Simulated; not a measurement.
Rows from a G0W0 calculation on Na vacancy plus H vacancy in NaH (30-atom cell) (G0W0 on PBEsol, plane waves, PAW; PAW set soft_1; 2×2×2 mesh, 553 empty bands, screening to 90 eV, PAW set soft_1 files), in eV. Spin-orbit coupling is left out.

```csv
row,Σx,Σc,Vxc,Z
A,-2.88,-2.78,-6.13,0.80
B,-14.04,2.29,-10.39,0.73
C,-13.99,2.29,-10.33,0.73
D,-3.87,-3.16,-7.80,0.80
E,-3.48,-3.10,-7.38,0.80
F,-13.74,2.30,-10.10,0.73
```

Which rows are filled states and which are empty ones, and how can one tell?

Filled: B, C and F. Empty: A, D and E. The sign of Σc tells: for a filled state bare exchange, which holds its interaction with itself, lies below Vxc (Σx − Vxc is -3.6 eV or lower here) and screening gives part back as a positive Σc. For an empty state Σx lies above Vxc (+3.2 eV or more) and the Coulomb hole leaves Σc negative.

Cost of the run (G0W0, PBEsol, NaH, 30 atoms, k-mesh 2×2×2, cutoff 420 eV, 553 empty bands, screening cutoff 90 eV, contour deformation): 3.5 min of wall time on 4 threads of Arm Neoverse V2, shared host.

[Paths, hosts, dates, memory and timing lines, banners, echoed tables and standing remarks are left out of the program output.]

[Logs are printed without paths, hosts, clocks, repeated set-up lines and the standing remarks that a program may print on its own settings, such as how far it seeks lower states.]

[Runs of the session that timed out or met a known fault of the program may be left out.]

[Cells called generated may have been cut or substituted from an entry of the Crystallography Open Database or the Materials Project.]

[Hosts, paths, dates, database ids (printed as entryN), source tags and the programs' standing remarks are cut or masked in the printed files.]
